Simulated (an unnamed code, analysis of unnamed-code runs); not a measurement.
## monolayer YCl3 with V_Y-V_Cl

We look for the structure, spin, formation energy and gap states of neutral V_Y-V_Cl in monolayer YCl3. Model: a cell of 32 host atoms with 1 Y and 1 Cl taken out.

Method: plane-wave PAW DFT, PBE; supercells relaxed in a periodic cell with vacuum, the primitive cell and the final single points with the Coulomb interaction cut along the normal, in the unnamed code.

Report form: the programs' logs are mostly left out.

## 1. The structure

The cell holds 30 atoms: 7 Y and 23 Cl. Its edges and angles: a = 13.959 Å, b = 13.959 Å, c = 33.000 Å, α = 90.0°, β = 90.0°, γ = 119.9°. It derives from YCl3 (YCl3 monolayer (from C2/m)), repeated 2×2×1. Vacuum lies along c. Nearest the centre at fractional (0.445, 0.272, 0.522): Cl21 at 2.80 Å, Cl25 at 2.96 Å, Cl18 at 3.03 Å, Cl5 at 3.05 Å, Y1 at 3.18 Å, Cl30 at 3.95 Å, Y8 at 4.30 Å, Cl17 at 4.32 Å.

As a file:

```xyz
30
Lattice="13.9585 -0.0168 0.0000 -6.9537 12.1032 0.0000 0.0000 0.0000 33.0000" Properties=species:S:1:pos:R:3
Y     4.7853    0.2248   16.5000
Y    -2.1838    4.2638   16.5000
Cl   -0.0142   -0.0245   17.9989
Cl   -0.0028    4.5150   17.9981
Cl    2.6156    4.5131   15.0011
Cl   -1.3175    2.2465   15.0019
Cl    2.6042   -0.0264   15.0019
Y     1.3084    6.2764   16.5000
Y    -5.6607   10.3154   16.5000
Cl   -3.4910    6.0271   17.9989
Cl   -3.4796   10.5666   17.9981
Cl    0.4421    8.2937   17.9981
Cl   -0.8612   10.5647   15.0011
Cl   -4.7943    8.2981   15.0019
Cl   -0.8726    6.0252   15.0019
Y    11.7645    0.2164   16.5000
Cl    6.9650   -0.0329   17.9989
Cl    6.9765    4.5066   17.9981
Cl   10.8982    2.2337   17.9981
Cl    9.5949    4.5047   15.0011
Cl    5.6618    2.2381   15.0019
Cl    9.5835   -0.0348   15.0019
Y     8.2877    6.2680   16.5000
Y     1.3186   10.3070   16.5000
Cl    3.4882    6.0187   17.9989
Cl    3.4997   10.5582   17.9981
Cl    7.4213    8.2853   17.9981
Cl    6.1181   10.5563   15.0011
Cl    2.1849    8.2897   15.0019
Cl    6.1066    6.0168   15.0019
```

The cell's shortest repeat is 14.0 Å.

## 2. The perfect sheet

One layer is cut from the bulk crystal and relaxed, atoms and in-plane cell, with the Coulomb interaction cut along the normal so that the layer doesn't feel its images.

The input, cell/input.yaml:

```yaml
crystal:
  lattice:
    - [6.900181, 0.0, 0.0]
    - [-3.430243, 5.987147, 0.0]
    - [0.0, 0.0, 26.970055]
  atoms:
    - { symbol: "Y", position: [0.705377, 0.037377, 0.5] }
    - { symbol: "Y", position: [0.037377, 0.705377, 0.5] }
    - { symbol: Cl, position: [0.0, 0.0, 0.5550621] }
    - { symbol: Cl, position: [0.3833346, 0.7413346, 0.5535016] }
    - { symbol: Cl, position: [0.7413346, 0.3833346, 0.5535016] }
    - { symbol: Cl, position: [0.742754, 0.742754, 0.4449379] }
    - { symbol: Cl, position: [0.0014194, 0.3594194, 0.4464984] }
    - { symbol: Cl, position: [0.3594194, 0.0014194, 0.4464984] }
  periodic: [true, true, false]
basis:
  ecutwfc: 420
  xc_grid: 2
hamiltonian:
  xc: pbe
kpoints:
  mp_grid: { grid: [6, 6, 1] }
scf:
  occupations: { method: fermi_dirac, width: 0.02 }
  max_iter: 60
relax:
  f_tol: 0.005
  max_steps: 60
  cell: {}
output:
  forces: true
checkpoint:
  write: "../cell.run"
  compress: false
  write_wavefunctions: false
  write_every: 100000
```

Launch:

```bash
dft run input.yaml --threads 4 --pin off --max-ram 9420MiB --backend cpu --events-out ev --progress --plain --runs-dir out
```

It took 55 s on 4 threads of Arm Neoverse V2, shared host; peak memory 1.9 GiB.

The in-plane vectors went from 6.900 and 6.900 Å, as in the bulk, to 6.979 and 6.979 Å; the layer is 3.00 Å thick between its outer atoms.

## 3. Does the sheet stay flat and symmetric?

The defect-free supercell is relaxed from atoms displaced by 0.08 Å at random. A buckling or a charge-density wave of the sheet itself would otherwise be counted to the defect.

The input, pristine.relax/input.yaml:

```yaml
crystal:
  lattice:
    - [13.9585129994, -0.0167841524, 0.0]
    - [-6.953669867, 12.1031748827, 0.0]
    - [0.0, 0.0, 15.0]
  atoms:
    - { symbol: "Y", position: [0.3523161198, 0.0190608802, 0.5] }
    - { symbol: "Y", position: [0.0190608802, 0.3523161198, 0.5] }
    - { symbol: Cl, position: [-0.0020283188, -0.0020283188, 0.5999265774] }
    - { symbol: Cl, position: [0.1857672246, 0.3732984389, 0.5998763708] }
    - { symbol: Cl, position: [0.3732984389, 0.1857672246, 0.5998763708] }
    - { symbol: Cl, position: [0.3734053188, 0.3734053188, 0.4000734226] }
    - { symbol: Cl, position: [-0.0019214389, 0.1856097754, 0.4001236292] }
    - { symbol: Cl, position: [0.1856097754, -0.0019214389, 0.4001236292] }
    - { symbol: "Y", position: [0.3523161198, 0.5190608802, 0.5] }
    - { symbol: "Y", position: [0.0190608802, 0.8523161198, 0.5] }
    - { symbol: Cl, position: [-0.0020283188, 0.4979716812, 0.5999265774] }
    - { symbol: Cl, position: [0.1857672246, 0.8732984389, 0.5998763708] }
    - { symbol: Cl, position: [0.3732984389, 0.6857672246, 0.5998763708] }
    - { symbol: Cl, position: [0.3734053188, 0.8734053188, 0.4000734226] }
    - { symbol: Cl, position: [-0.0019214389, 0.6856097754, 0.4001236292] }
    - { symbol: Cl, position: [0.1856097754, 0.4980785611, 0.4001236292] }
    - { symbol: "Y", position: [0.8523161198, 0.0190608802, 0.5] }
    - { symbol: "Y", position: [0.5190608802, 0.3523161198, 0.5] }
    - { symbol: Cl, position: [0.4979716812, -0.0020283188, 0.5999265774] }
    - { symbol: Cl, position: [0.6857672246, 0.3732984389, 0.5998763708] }
    - { symbol: Cl, position: [0.8732984389, 0.1857672246, 0.5998763708] }
    - { symbol: Cl, position: [0.8734053188, 0.3734053188, 0.4000734226] }
    - { symbol: Cl, position: [0.4980785611, 0.1856097754, 0.4001236292] }
    - { symbol: Cl, position: [0.6856097754, -0.0019214389, 0.4001236292] }
    - { symbol: "Y", position: [0.8523161198, 0.5190608802, 0.5] }
    - { symbol: "Y", position: [0.5190608802, 0.8523161198, 0.5] }
    - { symbol: Cl, position: [0.4979716812, 0.4979716812, 0.5999265774] }
    - { symbol: Cl, position: [0.6857672246, 0.8732984389, 0.5998763708] }
    - { symbol: Cl, position: [0.8732984389, 0.6857672246, 0.5998763708] }
    - { symbol: Cl, position: [0.8734053188, 0.8734053188, 0.4000734226] }
    - { symbol: Cl, position: [0.4980785611, 0.6856097754, 0.4001236292] }
    - { symbol: Cl, position: [0.6856097754, 0.4980785611, 0.4001236292] }
basis:
  ecutwfc: 420
  xc_grid: 2
hamiltonian:
  xc: pbe
kpoints:
  mp_grid: { grid: [1, 1, 1] }
scf:
  occupations: { method: fermi_dirac, width: 0.01 }
  max_iter: 60
output:
  forces: true
relax:
  f_tol: 0.015
  max_steps: 100
  random_displacement: { amplitude: 0.08, seed: 9233 }
```

The job ended after 29 s (4 threads; peak memory 1.8 GiB).

At the zone centre alone the symmetric supercell lies within 1 meV an atom of the primitive cell's dense mesh.

It returns to the energy of the symmetric cell, so the symmetric sheet is kept as the host.

## 4. Band edges against the vacuum level

With the interaction cut along the normal, the potential far from the sheet is the zero of energy, so band edges and defect states of different cells share one scale, as long as a cell has no dipole along the normal.

The input, host/input.yaml:

```yaml
crystal:
  lattice:
    - [6.9792564997, -0.0083920762, 0.0]
    - [-3.4768349335, 6.0515874414, 0.0]
    - [0.0, 0.0, 33.0]
  atoms:
    - { symbol: "Y", position: [0.7046322396, 0.0381217604, 0.5] }
    - { symbol: "Y", position: [0.0381217604, 0.7046322396, 0.5] }
    - { symbol: Cl, position: [-0.0040566376, -0.0040566376, 0.5454211716] }
    - { symbol: Cl, position: [0.3715344492, 0.7465968778, 0.5453983504] }
    - { symbol: Cl, position: [0.7465968778, 0.3715344492, 0.5453983504] }
    - { symbol: Cl, position: [0.7468106376, 0.7468106376, 0.4545788284] }
    - { symbol: Cl, position: [-0.0038428778, 0.3712195508, 0.4546016496] }
    - { symbol: Cl, position: [0.3712195508, -0.0038428778, 0.4546016496] }
  periodic: [true, true, false]
basis:
  ecutwfc: 420
  xc_grid: 2
hamiltonian:
  xc: pbe
kpoints:
  mp_grid: { grid: [2, 2, 1] }
  band_path: { path: [VBM, CBM], npoints: 1 }
scf:
  occupations: { method: fixed }
  max_iter: 60
output:
  forces: true
  eigenvalues: true
  write_potential: true
  volumetric_format: npy
```

Run time: 32 s. Hardware: 4 threads; peak memory 1.6 GiB.

The band edges were searched for over the zone, on the density of this mesh. The valence top lies 8.39 eV and the conduction bottom 3.27 eV below the vacuum level: a gap of 5.12 eV.

## 5. Relaxing the neutral defect

Atoms start from random displacements, so no symmetry is imposed. The relaxation runs in a plain periodic cell, 17 Å high against 33 Å with the cut-off, with 14 Å between the perfect sheet and its image; that is cheaper, but a defect with a dipole feels the field of its images there. Several total moments are run in turn (0 without spin polarisation, the others held), because an open shell can settle in more than one spin state.

The input, q0.relax_smeared/input.yaml:

```yaml
crystal:
  lattice:
    - [13.958513, -0.01678415, 0.0]
    - [-6.95366987, 12.10317488, 0.0]
    - [0.0, 0.0, 17.0]
  atoms:
    - { symbol: "Y", position: [0.35231612, 0.01906088, 0.5] }
    - { symbol: "Y", position: [0.01906088, 0.35231612, 0.5] }
    - { symbol: Cl, position: [-0.00202832, -0.00202832, 0.58817051] }
    - { symbol: Cl, position: [0.18576722, 0.37329844, 0.58812621] }
    - { symbol: Cl, position: [0.37340532, 0.37340532, 0.41182949] }
    - { symbol: Cl, position: [-0.00192144, 0.18560978, 0.41187379] }
    - { symbol: Cl, position: [0.18560978, -0.00192144, 0.41187379] }
    - { symbol: "Y", position: [0.35231612, 0.51906088, 0.5] }
    - { symbol: "Y", position: [0.01906088, 0.85231612, 0.5] }
    - { symbol: Cl, position: [-0.00202832, 0.49797168, 0.58817051] }
    - { symbol: Cl, position: [0.18576722, 0.87329844, 0.58812621] }
    - { symbol: Cl, position: [0.37329844, 0.68576722, 0.58812621] }
    - { symbol: Cl, position: [0.37340532, 0.87340532, 0.41182949] }
    - { symbol: Cl, position: [-0.00192144, 0.68560978, 0.41187379] }
    - { symbol: Cl, position: [0.18560978, 0.49807856, 0.41187379] }
    - { symbol: "Y", position: [0.85231612, 0.01906088, 0.5] }
    - { symbol: Cl, position: [0.49797168, -0.00202832, 0.58817051] }
    - { symbol: Cl, position: [0.68576722, 0.37329844, 0.58812621] }
    - { symbol: Cl, position: [0.87329844, 0.18576722, 0.58812621] }
    - { symbol: Cl, position: [0.87340532, 0.37340532, 0.41182949] }
    - { symbol: Cl, position: [0.49807856, 0.18560978, 0.41187379] }
    - { symbol: Cl, position: [0.68560978, -0.00192144, 0.41187379] }
    - { symbol: "Y", position: [0.85231612, 0.51906088, 0.5] }
    - { symbol: "Y", position: [0.51906088, 0.85231612, 0.5] }
    - { symbol: Cl, position: [0.49797168, 0.49797168, 0.58817051] }
    - { symbol: Cl, position: [0.68576722, 0.87329844, 0.58812621] }
    - { symbol: Cl, position: [0.87329844, 0.68576722, 0.58812621] }
    - { symbol: Cl, position: [0.87340532, 0.87340532, 0.41182949] }
    - { symbol: Cl, position: [0.49807856, 0.68560978, 0.41187379] }
    - { symbol: Cl, position: [0.68560978, 0.49807856, 0.41187379] }
basis:
  ecutwfc: 420
  xc_grid: 2
hamiltonian:
  xc: pbe
kpoints:
  mp_grid: { grid: [1, 1, 1] }
scf:
  occupations: { method: fermi_dirac, width: 0.01 }
  max_iter: 60
output:
  forces: true
relax:
  f_tol: 0.02
  max_steps: 80
  random_displacement: { amplitude: 0.08, seed: 9183 }
```

Wall time 4.3 min (4 threads); peak memory 2 GiB; 17 min of CPU time.

In the next tables energies count from the displaced start, and moves from the positions in the input.

The steps of the relaxation (22 of 28):

```tsv
step	energy less that of the first step (eV)	largest force component (eV/Å)
1	0.0000	1.4496
2	-0.6937	0.5786
4	-1.0942	0.3815
5	-1.1581	0.4528
6	-1.2304	0.3782
7	-1.3442	0.6041
9	-1.4762	1.6913
10	-1.5809	0.3133
11	-1.5986	1.0444
13	-1.7718	0.2483
14	-1.8373	0.3098
15	-1.8959	0.2100
16	-1.9520	0.1172
18	-1.9801	0.0490
19	-1.9822	0.0434
20	-1.9747	0.1920
22	-1.9869	0.0408
23	-1.9881	0.0244
24	-1.9894	0.0115
25	-1.9898	0.0191
27	-1.9876	0.0343
28	-1.9903	0.0109
```

Relaxation steps 20, 27 were tried and not accepted.

The atoms that moved most (Å, from the sites as typed, ahead of the random displacement, the mean shift of all atoms taken out):

```tsv
atom	dx	dy	dz	length
Cl5	1.088	0.141	2.054	2.329
Cl21	-1.509	0.480	0.615	1.699
Cl15	0.404	-0.304	-0.139	0.524
Cl25	-0.068	0.396	0.334	0.522
Cl18	0.373	-0.245	-0.059	0.450
Cl17	-0.201	0.171	-0.351	0.439
Cl7	-0.138	-0.266	-0.293	0.419
Y1	-0.211	-0.034	-0.350	0.410
```

Final coordinates:

```xyz
30
Lattice="13.9585 -0.0168 0.0000 -6.9537 12.1032 0.0000 0.0000 0.0000 17.0000" Properties=species:S:1:pos:R:3
Y     4.5573    0.1822    8.1467
Y    -2.1546    4.1922    8.4044
Cl   -0.0769   -0.1988    9.9257
Cl    0.0463    4.5131   10.0298
Cl    3.6865    4.6453    9.0515
Cl   -1.2051    2.1062    6.9609
Cl    2.4490   -0.3009    6.7051
Y     1.2476    6.3715    8.6686
Y    -5.7550   10.0609    8.3915
Cl   -3.2799    6.0582    9.7650
Cl   -3.6117   10.8791    9.9130
Cl    0.1841    8.4120    9.8485
Cl   -0.9119   10.7339    6.6571
Cl   -4.5281    8.2138    7.0930
Cl   -0.4859    5.7119    6.8598
Y    11.7642    0.1409    8.4206
Cl    6.7464    0.1289    9.6445
Cl    7.3319    4.2523    9.9353
Cl   10.9563    2.1764    9.9135
Cl    9.7555    4.3974    6.8293
Cl    4.1354    2.7089    7.6134
Cl    9.5886   -0.0682    6.8339
Y     8.1888    6.0104    8.3956
Y     1.2084   10.4118    8.3055
Cl    3.4025    6.4054   10.3295
Cl    3.2639   10.6194    9.9267
Cl    7.4815    8.1334    9.9884
Cl    5.9964   10.3575    6.9721
Cl    2.1690    8.2447    7.0478
Cl    6.2782    6.2428    6.8197
```

The atoms nearest to the centre after the run:

```tsv
atom	distance (Å)
Cl5	1.506
Cl21	1.718
Cl18	3.248
Y1	3.294
Cl25	3.433
Cl17	4.008
Cl30	4.285
Y8	4.385
```

Among the atoms that came to bonding distance: Cl21–Cl5 2.45 Å (from 3.80); Cl25–Cl5 2.19 Å (from 3.47).

All neutral relaxations:

```tsv
moment (μB)	filling	outcome	structures computed	largest displacement from the input (Å)	added thickness (Å)	time
0	fixed	not converged	-	-	-	35 s
0	smeared	converged	28	2.33	0.67	4.3 min
2	smeared	converged	21	1.41	1.04	5.8 min
```

With the common shift of the atoms taken out, the largest displacement is 2.33 Å, and the sheet with its defect is 0.67 Å thicker than the perfect one.

(Continued in part 2 of 2.)

[Logs are printed without paths, hosts, clocks, repeated set-up lines and the standing remarks that a program may print on its own settings, such as how far it seeks lower states.]

[Hosts, paths, dates, database ids (printed as entryN), source tags and the programs' standing remarks are cut or masked in the printed files.]

[Maps of the electrostatic potential energy from the unnamed code leave out the sawtooth potential of an applied field or a dipole correction, so their vacuum need not be flat.]
